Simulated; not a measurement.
# Monolayer Zn3In2S6: surface electronic structure, part 3 of 3

Wanted: the bands by layer, the work function or ionisation potential, and valence spectra of monolayer Zn3In2S6. Spin–orbit coupling is left out of the bands unless a step names it.

DFT, LDA, plane-wave PAW, default files, scalar-relativistic.

So far, work function, upper face (eV): step 3 (relaxing the atoms) 7.01.

## 4. Layer-resolved bands, DOS and potential (continued)

Table of broadened DOS, unweighted empty DOS by E, zero at the Fermi level; read off at these points:

| E (eV) | broadened DOS, unweighted empty DOS (states/eV/cell) |
| --- | --- |
| -0.93 | 3.9e-5 |
| -0.82 | 2.8e-4 |
| -0.72 | 0.00167 |
| -0.53 | 0.0308 |
| -0.42 | 0.0975 |
| -0.33 | 0.254 |
| -0.23 | 0.548 |
| -0.03 | 1.51 |
| 0.07 | 2.01 |
| 0.17 | 2.38 |
| 0.28 | 2.59 |
| 0.47 | 2.74 |
| 0.57 | 2.77 |
| 0.68 | 2.76 |
| 0.78 | 2.70 |
| 0.97 | 2.64 |
| 1.07 | 2.77 |
| 1.18 | 3.01 |
| 1.27 | 3.27 |
| 1.48 | 3.74 |
| 1.57 | 3.92 |
| 1.68 | 4.04 |
| 1.77 | 4.02 |
| 1.98 | 3.45 |
| 2.08 | 2.97 |
| 2.17 | 2.50 |
| 2.27 | 2.19 |
| 2.48 | 2.32 |
| 2.58 | 2.73 |
| 2.67 | 3.26 |
| 2.77 | 3.78 |
| 2.98 | 4.33 |
| 3.08 | 4.38 |
| 3.17 | 4.48 |
| 3.27 | 4.79 |
| 3.48 | 5.89 |
| 3.58 | 6.31 |
| 3.67 | 6.48 |

Recipe: projected DOS times atomic cross section and asymmetry factor (unpolarised light, 90° from the beam), occupied states only, Fermi edge at 77 K, a Lorentzian width of 0.1 eV growing by 0 eV per eV of binding energy, and a resolution of 0.3 eV. Each atom is damped by exp[−depth/(λ cos θ)], θ = 75° from the normal, λ from the universal curve. Curves are cut 10 eV under the photon energy, above any shell that the free atom's threshold puts out of reach, or at the lower edge of the window: 11.2 eV at 21.2 eV, 18.8 eV at 60 eV, 18.8 eV at 1486.7 eV and 18.8 eV at 5414.7 eV. A star in tables and legends marks shells that hold the states left over by the projection (0.8 % of the filled ones), a stand-in for orbitals that the files don't project on. Matrix elements of the solid and inelastic losses aren't modelled, nor non-dipole terms, which matter above 3 keV.

Share of each shell in the spectrum's area (%), by photon energy:

| shell | 21.2 eV | 60 eV | 1486.7 eV | 5414.7 eV |
| --- | --- | --- | --- | --- |
| S 3s | 0.0 | 6.7 | 13.1 | 29.6 |
| S 3p | 72.2 | 14.0 | 7.9 | 5.0 |
| Zn 4s | 0.1 | 0.4 | 1.5 | 4.8 |
| Zn 3d | 27.1 | 78.1 | 46.0 | 14.0 |
| In 5s | 0.0 | 0.0 | 0.6 | 3.9 |
| In 5p | 0.3 | 0.0 | 0.4 | 1.8 |
| In 4d | 0.0 | 0.9 | 30.4 | 40.7 |

Cross sections used, in Mb an electron:

| shell | 21.2 eV | 60 eV | 1486.7 eV | 5414.7 eV |
| --- | --- | --- | --- | --- |
| S 3s | - | 0.19 | 9.8e-4 | 4.3e-5 |
| S 3p | 1.1 | 0.18 | 2.5e-4 | 3.5e-6 |
| Zn 4s | 0.018 | 0.040 | 4.0e-4 | 2.8e-5 |
| Zn 3d | 0.39 | 0.93 | 0.0011 | 8.0e-6 |
| In 5s | 0.0079 | 0.042 | 5.0e-4 | 4.3e-5 |
| In 5p | 0.37 | 0.018 | 2.4e-4 | 1.4e-5 |
| In 4d | - | 3.0 | 0.0031 | 5.7e-5 |

Regions along c: top from 20.9 to 26.6 Å, middle from 13.5 to 16.8 Å, bottom from 3.7 to 9.8 Å.

States with weight above 0.08 nearest the zero at Γ of the zone, within the window kept, -8.0 to 4.6 eV (levels that the program groups as degenerate share a row):

| E (eV) | weight, total | weight, top | weight, middle | weight, bottom |
| --- | --- | --- | --- | --- |
| -2.23 | 1.00 | 0.25 | 0.21 | 0.09 |
| -2.13 | 2.00 | 0.00 | 1.38 | 0.00 |
| -1.82 | 2.00 | 0.00 | 1.34 | 0.00 |
| -0.94 | 1.00 | 0.06 | 0.06 | 0.72 |
| -0.92 | 2.00 | 0.15 | 0.09 | 0.00 |
| -0.33 | 1.00 | 0.45 | 0.09 | 0.10 |
| 0.18 | 2.00 | 1.87 | 0.00 | 0.00 |
| 0.23 | 1.00 | 0.09 | 0.08 | 0.09 |
| 1.30 | 1.00 | 0.07 | 0.58 | 0.01 |
| 2.08 | 1.00 | 0.02 | 0.53 | 0.02 |

The largest force component on a free atom is 0.104 eV/Å. The relaxation held a dispersion term that this run leaves out, so the two needn't agree; the term doesn't enter the levels. At the Fermi level the DOS is 6.00 states/eV a cell, and on the broadened curves S 3p holds 83 % of the total there.

## 5. Without the dipole correction

Leaving out the dipole correction shows the spurious field between unlike faces.

Input file input.yaml:

```yaml
crystal:
  lattice:
    - [3.8700000002, 0.0, 0.0]
    - [-1.9350000001, 3.3515183128, 0.0]
    - [0.0, 0.0, 30.80418]
  atoms:
    - { symbol: S, position: [0.6666666667, 0.3333333333, 0.732737274] }
    - { symbol: Zn, position: [0.3333333333, 0.6666666667, 0.7170996132] }
    - { symbol: S, position: [0.3333333333, 0.6666666667, 0.638914994] }
    - { symbol: Zn, position: [0.6666666667, 0.3333333333, 0.6244396963] }
    - { symbol: S, position: [0.6666666667, 0.3333333333, 0.5470516045] }
    - { symbol: In, position: [0.0, 0.0, 0.5066435261] }
    - { symbol: S, position: [0.3333333333, 0.6666666667, 0.4603119045] }
    - { symbol: Zn, position: [0.3333333333, 0.6666666667, 0.3892035142] }
    - { symbol: S, position: [0.6666666667, 0.3333333333, 0.3642858737] }
    - { symbol: In, position: [0.6666666667, 0.3333333333, 0.2845627172] }
    - { symbol: S, position: [0.3333333333, 0.6666666667, 0.2502721754] }
kpoints:
  mp_grid: { grid: [12, 12, 1] }
scf:
  occupations: { method: fermi_dirac, width: 0.02 }
  n_extra_bands: 14
hamiltonian:
  xc: lda
  pseudopotentials: { kind: paw }
output:
  forces: true
  write_potential: true
  volumetric_format: []
  dos:
    projected: true
    de: 0.05
    e_range: [-30, 12]
    method: { smearing: { sigma: 0.12, scheme: gaussian } }
```

On the command line:

```console
> dft run input.yaml --threads 2 --pin off --max-ram 6144MiB --backend cpu --events-out ev --progress --plain --runs-dir out
```

It took 38 s on 2 threads of Arm Neoverse V2, shared host; peak memory 0.77 GiB; 75 s of CPU time.

Residual by cycle:

cycle, log10 residual and a bar from the least value:
```
        1        0.7 ##############################
        3        0.7 ##############################
        4        0.6 ##############################
        6        0.7 ##############################
        7       -0.1 ###########################
        9       -0.9 ########################
       10       -0.9 ########################
       12       -1.6 #####################
       13       -4.1 ############
       15       -3.9 ############
       16       -4.7 #########
       18       -7.1
```

The run finished; it serves as a test, and its numbers are not taken as the result.

## 6. Outcome

| Item | Value |
| --- | --- |
| work function | 7.02 eV (other face 3.88 eV) |

**Reading.** The Fermi level of monolayer Zn3In2S6 lies 7.02 eV (other face 3.88 eV) below the vacuum. At 21.2 eV the valence spectrum has its highest listed peaks within 10.8 eV at 0.1 eV (S 3p), 1.3 eV (S 3p), 2.3 eV (S 3p), 5.9 eV (Zn 3d) and 6.7 eV (Zn 3d). At 1486.7 eV the valence spectrum has its highest listed peaks within 13 eV at 5.8 eV (Zn 3d), 6.6 eV (Zn 3d) and 11.2 eV (S 3s), and the deeper In 4d line at 14.8 eV is higher still (without the spin–orbit splitting that a measurement shows). The shell named is the one with most of the intensity, cross sections included, not always the one with most states there. In the main run, from 1486.7 eV towards hard X-rays the S 3s share grows by 17 points, as its cross section falls more slowly with photon energy than those of the shells it gains on. The in-plane lattice is the parent's, not this functional's own. Semilocal functionals put filled localised shells such as Zn 3d too near the top of the filled states. Small or evenly spaced maxima in the DOS and spectra can be ripples of the k-mesh. Spin–orbit coupling is left out, which matters for the heavy atoms here.

[Logs are printed without paths, hosts, clocks, repeated set-up lines and the standing remarks that a program may print on its own settings, such as how far it seeks lower states.]

[Hosts, paths, dates, database ids (printed as entryN), source tags and the programs' standing remarks are cut or masked in the printed files.]

[Maps of the electrostatic potential energy from the program leave out the sawtooth potential of an applied field or a dipole correction, so their vacuum need not be flat; work functions include it.]
